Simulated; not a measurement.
# F_N (+2) in a 54-atom cell of AlN (F-43m)

Wanted: the geometry of F_N at charge +2 in AlN (F-43m), and the states that it brings. We take a cell of 54 host atoms with 1 N taken out and 1 F put in.

Method: plane-wave PAW DFT, r2SCAN and PBEsol; relaxation and single points of a defect supercell at fixed charge in a uniform background.

### 1. The structure

The cell holds 54 atoms: 27 Al, 26 N and 1 F. Its edges and angles: a = 9.270 Å, b = 9.270 Å, c = 9.270 Å, α = 60.0°, β = 60.0°, γ = 60.0°. It derives from AlN (space group F-43m). Nearest the centre at fractional (0.417, 0.417, 0.417): F28 at 0.00 Å, Al27 at 1.89 Å, Al29 at 1.89 Å, Al33 at 1.89 Å, Al45 at 1.89 Å, N16 at 3.09 Å, N24 at 3.09 Å, N12 at 3.09 Å. The cell carries charge +2.

Structure file:

```xyz
54
Lattice="0.0000 6.5546 6.5546 6.5546 0.0000 6.5546 6.5546 6.5546 0.0000" Properties=species:S:1:pos:R:3 pbc="T T T"
Al    0.0000    0.0000    0.0000
N     1.0924    1.0924    1.0924
Al    2.1849    2.1849    0.0000
N     3.2773    3.2773    1.0924
Al    4.3698    4.3698    0.0000
N     5.4622    5.4622    1.0924
Al    2.1849    0.0000    2.1849
N     3.2773    1.0924    3.2773
Al    4.3698    2.1849    2.1849
N     5.4622    3.2773    3.2773
Al    6.5546    4.3698    2.1849
N     7.6471    5.4622    3.2773
Al    4.3698    0.0000    4.3698
N     5.4622    1.0924    5.4622
Al    6.5546    2.1849    4.3698
N     7.6471    3.2773    5.4622
Al    8.7395    4.3698    4.3698
N     9.8320    5.4622    5.4622
Al    0.0000    2.1849    2.1849
N     1.0924    3.2773    3.2773
Al    2.1849    4.3698    2.1849
N     3.2773    5.4622    3.2773
Al    4.3698    6.5546    2.1849
N     5.4622    7.6471    3.2773
Al    2.1849    2.1849    4.3698
N     3.2773    3.2773    5.4622
Al    4.3698    4.3698    4.3698
F     5.4622    5.4622    5.4622
Al    6.5546    6.5546    4.3698
N     7.6471    7.6471    5.4622
Al    4.3698    2.1849    6.5546
N     5.4622    3.2773    7.6471
Al    6.5546    4.3698    6.5546
N     7.6471    5.4622    7.6471
Al    8.7395    6.5546    6.5546
N     9.8320    7.6471    7.6471
Al    0.0000    4.3698    4.3698
N     1.0924    5.4622    5.4622
Al    2.1849    6.5546    4.3698
N     3.2773    7.6471    5.4622
Al    4.3698    8.7395    4.3698
N     5.4622    9.8320    5.4622
Al    2.1849    4.3698    6.5546
N     3.2773    5.4622    7.6471
Al    4.3698    6.5546    6.5546
N     5.4622    7.6471    7.6471
Al    6.5546    8.7395    6.5546
N     7.6471    9.8320    7.6471
Al    4.3698    4.3698    8.7395
N     5.4622    5.4622    9.8320
Al    6.5546    6.5546    8.7395
N     7.6471    7.6471    9.8320
Al    8.7395    8.7395    8.7395
N     9.8320    9.8320    9.8320
```

Screening for the image-charge correction: ε∞ = 4.64, ε0 = 8.52, computed on the host (DFPT, PBEsol, on the r2SCAN cell), and a cell off the functional's own equilibrium shifts the ionic part.

The cell's shortest repeat is 9.3 Å.

### 2. Geometry, r2SCAN

Each atom starts 0.05 Å or so off its site in a random direction: a symmetric start keeps its symmetry, and would miss off-centre moves and Jahn–Teller distortions. Forces are taken at one point at (¼, ¼, ¼). The cell holds 2 electrons fewer than the neutral one, with a uniform background that keeps it neutral on the whole.

File qp2.relax/input.yaml:

```yaml
crystal:
  lattice:
    - [0.0, 6.55463774, 6.55463774]
    - [6.55463774, 0.0, 6.55463774]
    - [6.55463774, 6.55463774, 0.0]
  atoms:
    - { symbol: Al, position: [0.0, 0.0, 0.0] }
    - { symbol: "N", position: [0.08333333, 0.08333333, 0.08333333] }
    - { symbol: Al, position: [0.0, 0.0, 0.33333333] }
    - { symbol: "N", position: [0.08333333, 0.08333333, 0.41666667] }
    - { symbol: Al, position: [0.0, 0.0, 0.66666667] }
    - { symbol: "N", position: [0.08333333, 0.08333333, 0.75] }
    - { symbol: Al, position: [0.0, 0.33333333, 0.0] }
    - { symbol: "N", position: [0.08333333, 0.41666667, 0.08333333] }
    - { symbol: Al, position: [0.0, 0.33333333, 0.33333333] }
    - { symbol: "N", position: [0.08333333, 0.41666667, 0.41666667] }
    - { symbol: Al, position: [0.0, 0.33333333, 0.66666667] }
    - { symbol: "N", position: [0.08333333, 0.41666667, 0.75] }
    - { symbol: Al, position: [0.0, 0.66666667, 0.0] }
    - { symbol: "N", position: [0.08333333, 0.75, 0.08333333] }
    - { symbol: Al, position: [0.0, 0.66666667, 0.33333333] }
    - { symbol: "N", position: [0.08333333, 0.75, 0.41666667] }
    - { symbol: Al, position: [0.0, 0.66666667, 0.66666667] }
    - { symbol: "N", position: [0.08333333, 0.75, 0.75] }
    - { symbol: Al, position: [0.33333333, 0.0, 0.0] }
    - { symbol: "N", position: [0.41666667, 0.08333333, 0.08333333] }
    - { symbol: Al, position: [0.33333333, 0.0, 0.33333333] }
    - { symbol: "N", position: [0.41666667, 0.08333333, 0.41666667] }
    - { symbol: Al, position: [0.33333333, 0.0, 0.66666667] }
    - { symbol: "N", position: [0.41666667, 0.08333333, 0.75] }
    - { symbol: Al, position: [0.33333333, 0.33333333, 0.0] }
    - { symbol: "N", position: [0.41666667, 0.41666667, 0.08333333] }
    - { symbol: Al, position: [0.33333333, 0.33333333, 0.33333333] }
    - { symbol: F, position: [0.41666667, 0.41666667, 0.41666667] }
    - { symbol: Al, position: [0.33333333, 0.33333333, 0.66666667] }
    - { symbol: "N", position: [0.41666667, 0.41666667, 0.75] }
    - { symbol: Al, position: [0.33333333, 0.66666667, 0.0] }
    - { symbol: "N", position: [0.41666667, 0.75, 0.08333333] }
    - { symbol: Al, position: [0.33333333, 0.66666667, 0.33333333] }
    - { symbol: "N", position: [0.41666667, 0.75, 0.41666667] }
    - { symbol: Al, position: [0.33333333, 0.66666667, 0.66666667] }
    - { symbol: "N", position: [0.41666667, 0.75, 0.75] }
    - { symbol: Al, position: [0.66666667, 0.0, 0.0] }
    - { symbol: "N", position: [0.75, 0.08333333, 0.08333333] }
    - { symbol: Al, position: [0.66666667, 0.0, 0.33333333] }
    - { symbol: "N", position: [0.75, 0.08333333, 0.41666667] }
    - { symbol: Al, position: [0.66666667, 0.0, 0.66666667] }
    - { symbol: "N", position: [0.75, 0.08333333, 0.75] }
    - { symbol: Al, position: [0.66666667, 0.33333333, 0.0] }
    - { symbol: "N", position: [0.75, 0.41666667, 0.08333333] }
    - { symbol: Al, position: [0.66666667, 0.33333333, 0.33333333] }
    - { symbol: "N", position: [0.75, 0.41666667, 0.41666667] }
    - { symbol: Al, position: [0.66666667, 0.33333333, 0.66666667] }
    - { symbol: "N", position: [0.75, 0.41666667, 0.75] }
    - { symbol: Al, position: [0.66666667, 0.66666667, 0.0] }
    - { symbol: "N", position: [0.75, 0.75, 0.08333333] }
    - { symbol: Al, position: [0.66666667, 0.66666667, 0.33333333] }
    - { symbol: "N", position: [0.75, 0.75, 0.41666667] }
    - { symbol: Al, position: [0.66666667, 0.66666667, 0.66666667] }
    - { symbol: "N", position: [0.75, 0.75, 0.75] }
  host:
    repeats: [3, 3, 3]
    atoms:
      - { symbol: Al, position: [0.0, 0.0, 0.0] }
      - { symbol: "N", position: [0.25, 0.25, 0.25] }
total_charge: 2
basis:
  ecutwfc: 500
  xc_grid: 2
hamiltonian:
  xc: r2scan
kpoints:
  mp_grid: { grid: [1, 1, 1], shift: [0.25, 0.25, 0.25] }
scf:
  occupations: { method: fixed }
  max_iter: 80
output:
  forces: true
  charged_corrections:
    epsilon: 4.64
    static_epsilon: 8.52
    defect_position: [0.416667, 0.416667, 0.416667]
relax:
  f_tol: 0.02
  max_steps: 80
  random_displacement: { amplitude: 0.05, seed: 3291 }
checkpoint:
  write: "../qp2.relax.run"
  compress: false
  write_wavefunctions: true
  write_every: 100000
```

Started as:

```bash
dft run input.yaml --threads 4 --pin off --max-ram 7536MiB --backend cpu --events-out ev --progress --plain --runs-dir out
```

Numbers of over 12 decimals in the logs are rounded to 6 here.

Log:

```text
[... repeated set-up lines and file paths are left out, and long positions are rounded to six places ...]
Engine: dft, aarch64-unknown-linux-gnu
Pseudopotentials: kind: paw
Pseudopotential: Al, paw, valence charge 3, recommended cutoff 500 eV (meta_gga), Al.paw
Pseudopotential: N, paw, valence charge 5, recommended cutoff 500 eV (meta_gga), N.paw
Pseudopotential: F, paw, valence charge 7, recommended cutoff 500 eV (meta_gga), F.paw
Functional definition: r2SCAN
  parameter k0 = 0.174
  parameter k1 = 0.065
  parameter a1 = 4.9479
  exchange = r2scan_x(k0 = k0, k1 = k1, a1 = a1)
  correlation = r2scan_c
Crystal: 54 atoms, lattice volume = 563.217 Å³
Basis set: ecut = 500 eV, 14331 PW (Γ), exchange–correlation on 144×144×144 points (8 copies of the dense FFT grid, shifted against one another)
Bands: 162, of which v1, the nominal top of the filled ones, is band 108 counted from 1 (107 counted from 0)
Symmetry: 1 space group operations
k-points: 1
Non-local potential: Al, projectors of the file, l = 0: 2, l = 1: 2, l = 2: 1
Non-local potential: N, projectors of the file, l = 0: 2, l = 1: 2, l = 2: 1
Non-local potential: F, projectors of the file, l = 0: 2, l = 1: 2, l = 2: 1
PAW form: soft (Blöchl's): semilocal exchange-correlation on the pseudo side does not see the compensation charge
PAW frozen core: Al, regenerated for the run's functional (the file was generated under x = pbe(κ = 0.804, μ = 0.219515), c = pbe(β = 0.066725))
PAW frozen core: N, regenerated for the run's functional (the file was generated under x = pbe(κ = 0.804, μ = 0.219515), c = pbe(β = 0.066725))
PAW frozen core: F, regenerated for the run's functional (the file was generated under x = pbe(κ = 0.804, μ = 0.219515), c = pbe(β = 0.066725))
PAW one-centre angular grid: Al, 302 points (default); XC on 160 Gauss nodes
PAW one-centre angular grid: N, 302 points (default); XC on 160 Gauss nodes
PAW one-centre angular grid: F, 302 points (default); XC on 160 Gauss nodes
Initial density: superposition of atomic densities (neutral atoms scaled as one to the charged cell's electrons: chi_scale 0, normalization atom), corrected by the library's trained network
Initial wavefunctions: pseudopotential atomic-orbital guess
Functional: x = r2scan, c = r2scan; τ floored in thin density (d = 2e-4 eV/Å³)
SCF iter   1: F=—  HF=-25501.445167 eV  |F-HF|=—  |Δ(HF+E_count)|=         —  Δρ=2.11e-2  dr2=3.72e0  dr2_τ=4.92e0  ethr=1.77e-3  ⟨swp⟩=5.0  Hψ=560  notcnv=0  defer=51
preconditioner: auto → Resta (q_TF=auto, 2.326 Å⁻¹)  ε∞=3.6  [insulator: Δε(μ)=3.331 eV  Ē_g=14.307 eV  n_scr=112 (ndim 8)  ℏωp=22.9 eV  f_vac=0.000  ε∞_Penn≈3.6]
SCF iter   2: F=—  HF=-25502.387284 eV  |F-HF|=—  |Δ(HF+E_count)|=   9.42e-1  Δρ=7.63e-3  dr2=3.97e-1  dr2_τ=5.70e-2  ethr=1.72e-3  ⟨swp⟩=2.0  Hψ=257  notcnv=0  defer=50
SCF iter   3: F=—  HF=-25502.376210 eV  |F-HF|=—  |Δ(HF+E_count)|=   1.11e-2  Δρ=3.30e-3  dr2=5.82e-2  dr2_τ=2.75e-3  ethr=1.84e-4  ⟨swp⟩=3.0  Hψ=159  notcnv=0  defer=52
SCF iter   4: F=—  HF=-25502.371847 eV  |F-HF|=—  |Δ(HF+E_count)|=   4.36e-3  Δρ=6.34e-4  dr2=1.87e-3  dr2_τ=1.62e-4  ethr=2.69e-5  ⟨swp⟩=3.0  Hψ=224  notcnv=0  defer=52
SCF iter   5: F=—  HF=-25502.371671 eV  |F-HF|=—  |Δ(HF+E_count)|=   1.76e-4  Δρ=3.43e-4  dr2=4.08e-4  dr2_τ=5.82e-5  ethr=8.65e-7  ⟨swp⟩=2.0  Hψ=272  notcnv=0  defer=52
SCF iter   6: F=—  HF=-25502.371603 eV  |F-HF|=—  |Δ(HF+E_count)|=   6.83e-5  Δρ=5.34e-5  dr2=1.35e-5  dr2_τ=1.09e-6  ethr=1.89e-7  ⟨swp⟩=2.0  Hψ=218  notcnv=0  defer=52
SCF iter   7: F=-25502.371605 eV  HF=-25502.371606 eV  |F-HF|=9.86e-7  |Δ(HF+E_count)|=   2.48e-6  Δρ=1.74e-5  dr2=1.88e-6  dr2_τ=2.04e-7  ethr=4.63e-9  ⟨swp⟩=4.0  Hψ=390  notcnv=0
SCF 1 converged in 7 iterations: F = -25502.371605 eV  dr2 = 1.88e-6
  greatest PAW one-centre occupation: 0.935 electrons in one spin orbital (limit 2), on the F atom at site 27 (counted from 0), in its partial waves of l = 0
relax step   1: F+E_penalty+E_count = -25502.37160453 eV  Δ(F+E_penalty+E_count) = +0.000e0 eV  max|allowed force component| = 3.785e0 eV/Å  Δτ_max = 0.0000 Å  (7 SCF iters, dr2 threshold 1.00e-5 eV, accepted)
[... the SCF cycles and remarks between the steps are left out from here to the last step ...]
relax step   2: F+E_penalty+E_count = -25505.24466712 eV  Δ(F+E_penalty+E_count) = -2.873e0 eV  max|allowed force component| = 1.896e0 eV/Å  Δτ_max = 0.1337 Å  (6 SCF iters, dr2 threshold 1.00e-4 eV, accepted)
relax step   3: F+E_penalty+E_count = -25506.23177451 eV  Δ(F+E_penalty+E_count) = -9.871e-1 eV  max|allowed force component| = 1.463e-1 eV/Å  Δτ_max = 0.1380 Å  (6 SCF iters, dr2 threshold 1.00e-4 eV, accepted)
relax step   4: F+E_penalty+E_count = -25506.23622030 eV  Δ(F+E_penalty+E_count) = -4.446e-3 eV  max|allowed force component| = 2.136e-2 eV/Å  Δτ_max = 0.0082 Å  (5 SCF iters, dr2 threshold 1.34e-6 eV, accepted)
relax step   5: F+E_penalty+E_count = -25506.23548476 eV  Δ(F+E_penalty+E_count) = +7.355e-4 eV  max|allowed force component| = 4.128e-2 eV/Å  Δτ_max = 0.0024 Å  (5 SCF iters, rejected (line search))
SCF iter   1: F=—  HF=-25506.236739 eV  |F-HF|=—  |Δ(HF+E_count)|=         —  Δρ=2.37e-4  dr2=3.32e-4  dr2_τ=9.45e-4  ethr=1.71e-6  ⟨swp⟩=4.0  Hψ=321  notcnv=0  defer=52
SCF iter   2: F=—  HF=-25506.236673 eV  |F-HF|=—  |Δ(HF+E_count)|=   6.56e-5  Δρ=1.23e-4  dr2=9.18e-5  dr2_τ=1.43e-6  ethr=1.54e-7  ⟨swp⟩=3.0  Hψ=255  notcnv=0  defer=50
SCF iter   3: F=—  HF=-25506.236388 eV  |F-HF|=—  |Δ(HF+E_count)|=   2.84e-4  Δρ=2.82e-5  dr2=3.19e-6  dr2_τ=7.19e-7  ethr=4.25e-8  ⟨swp⟩=2.0  Hψ=218  notcnv=0  defer=50
SCF iter   4: F=—  HF=-25506.236389 eV  |F-HF|=—  |Δ(HF+E_count)|=   1.87e-7  Δρ=1.04e-5  dr2=4.15e-7  dr2_τ=4.75e-8  ethr=1.48e-9  ⟨swp⟩=2.0  Hψ=219  notcnv=0  defer=50
SCF iter   5: F=-25506.236389 eV  HF=-25506.236389 eV  |F-HF|=2.33e-9  |Δ(HF+E_count)|=   1.60e-7  Δρ=3.24e-6  dr2=4.66e-8  dr2_τ=3.81e-9  ethr=4.63e-11  ⟨swp⟩=4.0  Hψ=433  notcnv=0
SCF 6 converged in 5 iterations: F = -25506.236389 eV  dr2 = 4.66e-8
relax step   6: F+E_penalty+E_count = -25506.23638879 eV  Δ(F+E_penalty+E_count) = -1.685e-4 eV  max|allowed force component| = 1.265e-2 eV/Å  Δτ_max = 0.0012 Å  (5 SCF iters, accepted)
NSCF: frozen V_eff on 1 k-points
the band table was solved once a step of the walk had ended and its energy, with any forces and stress, was formed, with the checks that follow a solve (976 applications of the Hamiltonian). They found nothing against the state; [...]
iter 1 solved again at ethr=2.15e-11 eV; its pass at ethr=3.10e-3 eV (dr2=4.65e-8 eV) is discarded
SCF iter   1: F=—  HF=-25506.236389 eV  |F-HF|=—  |Δ(HF+E_count)|=         —  Δρ=3.25e-6  dr2=4.66e-8  dr2_τ=3.81e-9  ethr=2.15e-11  ⟨swp⟩=1.0  Hψ=453  notcnv=0
SCF iter   2: F=-25506.236389 eV  HF=-25506.236389 eV  |F-HF|=2.59e-9  |Δ(HF+E_count)|=   1.28e-9  Δρ=1.87e-6  dr2=1.60e-8  dr2_τ=5.63e-10  ethr=2.15e-11  ⟨swp⟩=3.0  Hψ=355  notcnv=0
SCF 7 converged in 2 iterations: F = -25506.236389 eV  dr2 = 1.60e-8
NSCF: frozen V_eff on 1 k-points
the band table was solved once a step of the walk had ended and its energy, with any forces and stress, was formed, with the checks that follow a solve (649 applications of the Hamiltonian). They found nothing against the state; [...]
SCF converged after 2 iterations
Free energy (F): -25506.236389 eV
Harris-Foulkes:  -25506.236389 eV  (|F-HF|=2.59e-9)
Internal energy: -25506.236389 eV  (E = F + TS)
E sigma→0 (E₀):  -25506.236389 eV
Fermi energy:    6.750909 eV
--- Per-component energies (eV) ---
  E_band       = 264.073553
  E_kinetic    = 4390.765611
  E_local      = -6476.972721  (includes V_loc(G=0)·N_el)
  E_nonlocal   = 1488.488145
  E_hartree    = 2295.989578
  E_xc         = -2669.264465
  E_vxc        = -3221.295832  (∫ρ·V_xc dr)
  E_paw        = -16339.557083  (= ΣΔE_a)
  E_vpaw       = -683.712022  (= ΣTr[D̂ρ^β])
  E_aug_tail   = 0.001442  (compensation charges beyond the density's cutoff)
  E_vtau       = 174.819748  (kinetic-family band-sum trace: ∫τ·v_τ [+ j·A + Jᵃ·Aᵃ] dr)
  E_ewald      = -8193.263909
  E_core_change = -2.422988  (= ΣΔE_core)
  E_smearing   = -0.000000  (= −TS)
  E_closure    = -0.000000  (closes the sum)
  E_deformation_potential = 34.327862  (in the stress; not in F)
  Σ components = -25506.236389   (vs F -25506.236389, Δ=0.00e0)
--- Forces (eV/Å), atoms counted from 1 ---
  atom   1  Al     0.00032221     0.00031104    -0.00283515
  atom   2  N     -0.00232300    -0.00360193    -0.00368442
  [... 9 atoms left out ...]
  atom  12  N     -0.00170716    -0.00440820    -0.00070305
  [... 3 atoms left out ...]
  atom  16  N      0.00071297    -0.00312244    -0.00478839
  [... 7 atoms left out ...]
  atom  24  N     -0.00244811    -0.00118892    -0.00270688
  [... 2 atoms left out ...]
  atom  27  Al     0.00031803     0.00318385     0.00088084
  atom  28  F     -0.00078540    -0.01352087     0.00723521
  atom  29  Al     0.00301333     0.00461128    -0.00666341
  atom  30  N     -0.00261938    -0.00076203     0.00017729
  [... 1 atom left out ...]
  atom  32  N     -0.00243888    -0.00089873    -0.00273209
  atom  33  Al    -0.00952179     0.00681586    -0.01111108
  [... 11 atoms left out ...]
  atom  45  Al    -0.00058696    -0.00411787    -0.00018544
  [... 9 atoms left out ...]
  max |Σ_I F_I| component: 1.20e-1 eV/Å
--- Charged-cell corrections in eV (Makov–Payne, q = +2.000 e, ε = 8.520) ---
  F (periodic)     = -25506.236389  (uncorrected; the corrections below are reported, never added to it)
  E_corr1          = +1.182197  (monopole, q²α_M/2εL)
  F Makov-Payne    = -25505.054192  (F + E_corr1; no measured alignment; for a localised charge, not one spread in a band: unchecked)
  no potential alignment in this run, which stands beside a crystal: run the host's input off dft write-host-input, and read the two finished runs by dft place-levels (neither reads a slab, a wire or a sheet, whose cell leaves a vacuum)
--- Band table (eV) ---
  k-point 0: bands = ["-20.3158", "-8.8255", "-8.1346", "-7.8150", [... 154 left out ...] "17.8602", "17.8773", "18.4509", "18.6246"]
--- Relaxed structure (6 steps of the walk, 5 accepted, 0 SCFs on fresh bases) ---
  F+E_penalty+E_count = -25506.23638879 eV   max|allowed force component| = 1.265e-2 eV/Å
  atoms:
    - { symbol: Al, position: [-0.001243, -0.001046, -0.000250] }
    - { symbol: N, position: [0.082712, 0.082918, 0.083681] }
    [... 9 atoms left out ...]
    - { symbol: N, position: [0.083062, 0.416834, 0.748807] }
    [... 3 atoms left out ...]
    - { symbol: N, position: [0.083035, 0.748048, 0.417623] }
    [... 7 atoms left out ...]
    - { symbol: N, position: [0.416687, 0.083248, 0.748741] }
    [... 2 atoms left out ...]
    - { symbol: Al, position: [0.322459, 0.322641, 0.323401] }
    - { symbol: F, position: [0.416163, 0.415540, 0.417576] }
    - { symbol: Al, position: [0.322874, 0.323047, 0.696056] }
    - { symbol: N, position: [0.416687, 0.416901, 0.748838] }
    [... 1 atom left out ...]
    - { symbol: N, position: [0.416674, 0.748148, 0.083878] }
    - { symbol: Al, position: [0.322603, 0.696239, 0.323469] }
    [... 11 atoms left out ...]
    - { symbol: Al, position: [0.695539, 0.322831, 0.323732] }
    [... 9 atoms left out ...]
```

Wall time 49 s (4 threads of Arm Neoverse V1, shared host); peak memory 1.2 GiB.

Relaxation path:

```csv
step,energy less that of the first step (eV),largest force component (eV/Å)
1,0.0000,3.7851
2,-2.8731,1.8964
3,-3.8602,0.1463
4,-3.8646,0.0214
5,-3.8639,0.0413
6,-3.8648,0.0127
```

Relaxation step 5 was tried and not accepted.

The atoms that moved most (Å, from the sites as typed, ahead of the random displacement, the mean shift of all atoms taken out):

```csv
atom,dx,dy,dz,length
Al27,-0.133,-0.133,-0.133,0.231
Al33,0.131,-0.132,0.132,0.228
Al45,-0.130,0.129,0.128,0.224
Al29,0.127,0.127,-0.128,0.221
Al31,0.000,-0.021,-0.003,0.021
Al11,-0.003,0.000,-0.021,0.021
Al39,-0.021,-0.003,0.000,0.021
Al23,0.000,-0.003,-0.021,0.021
```

The largest force component ends at 0.0127 eV/Å, within the tolerance of 0.02 eV/Å. The energy fell by 3.86 eV, counted from the randomly displaced start.

Neighbours of F28 at the end:

```csv
atom,distance (Å)
Al29,2.108
Al45,2.114
Al33,2.125
Al27,2.125
N24,3.075
N40,3.078
N22,3.078
N12,3.079
N30,3.079
N10,3.082
N46,3.082
N44,3.083
N26,3.084
N16,3.085
N34,3.086
N32,3.088
```

(Part 1 of 2 ends here.)

[Logs are printed without paths, hosts, clocks, repeated set-up lines and the standing remarks that a program may print on its own settings, such as how far it seeks lower states.]

[Hosts, paths, dates, database ids (printed as entryN), source tags and the programs' standing remarks are cut or masked in the printed files.]

[A defect's name tells the site on which it was built; relaxed atoms can leave that site.]

[For some hosts the program warned that the k-mesh of the response run may be too coarse for force constants and the static dielectric constant; such warnings are not shown here.]
